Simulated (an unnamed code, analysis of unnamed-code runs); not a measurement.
Computed results, one entry a study.

**BaNiF4 (Cmc2_1): does an added electron stay on Ni?**

The cell holds 48 atoms: 8 Ba, 8 Ni and 32 F. Cell: a = 8.290 Å, b = 11.557 Å, c = 7.525 Å, α = 90.0°, β = 106.0°, γ = 90.0°. It derives from BaNiF4 (space group Cmc2_1). Nearest the centre at fractional (0.294, 0.501, 0.175): F24 at 0.18 Å, Ni27 at 2.09 Å, Ni3 at 2.10 Å, Ba14 at 2.70 Å, F32 at 2.75 Å, F8 at 2.78 Å, F43 at 2.85 Å, F19 at 2.88 Å. The cell carries charge −1.

- method: plane-wave PAW DFT, PBEsol+U; relaxation of all atoms of a supercell at fixed charge in a uniform background; PAW set soft_1 (and 2 further levels or steps)
- program: the unnamed code and analysis of the unnamed code runs 0.2.0
- settings of one run: cutoff 420 eV, 1×1×1 k-mesh, smearing width 0.01 eV, sites (26, 2), host order antiferromagnetic in the unit cell, high spin, PAW set soft 1, cell from the host's, relaxed in a run of its own, Hubbard terms Ni d U_eff 4 eV
- cost: 2 runs, 3.5 min in all on 4 threads of INTEL XEON PLATINUM 8581C at 2.10GHz (Emerald Rapids), shared host (the runs of this entry)
- notes: The cell carries charge −1 in a uniform background. The run is spin-polarised, with a total moment of -1.00 μB a cell (absolute 14.93). One k-point samples the zone, so gaps and level spacings can miss the band edges. Keep in mind: sampling at the zone centre alone can move energies of charged and open-shell states by tenths of an eV or more in cells of this size; the images are only 7.5 Å apart; gap and trapping depend on the U chosen (Ni d 4.0 eV); spin–orbit coupling, which can matter with heavy atoms, is left out.
- carrier trapped on the chosen site: no
- size of the moment change on that site: 0.18 μB

With PBEsol+U (4 eV) (Ni d 4.0 eV) the electron does not stay on the chosen Ni atom: it is spread over 6.3 atoms in effect, so no hop between such sites was computed. The magnetic order was assumed and need not be the ground state; parallel spins on neighbours help a carrier to spread. The search for lower electronic states was switched off. Another U, a hybrid or another start may give another answer.

[Hosts, paths, dates, database ids (printed as entryN), source tags and the programs' standing remarks are cut or masked in the printed files.]
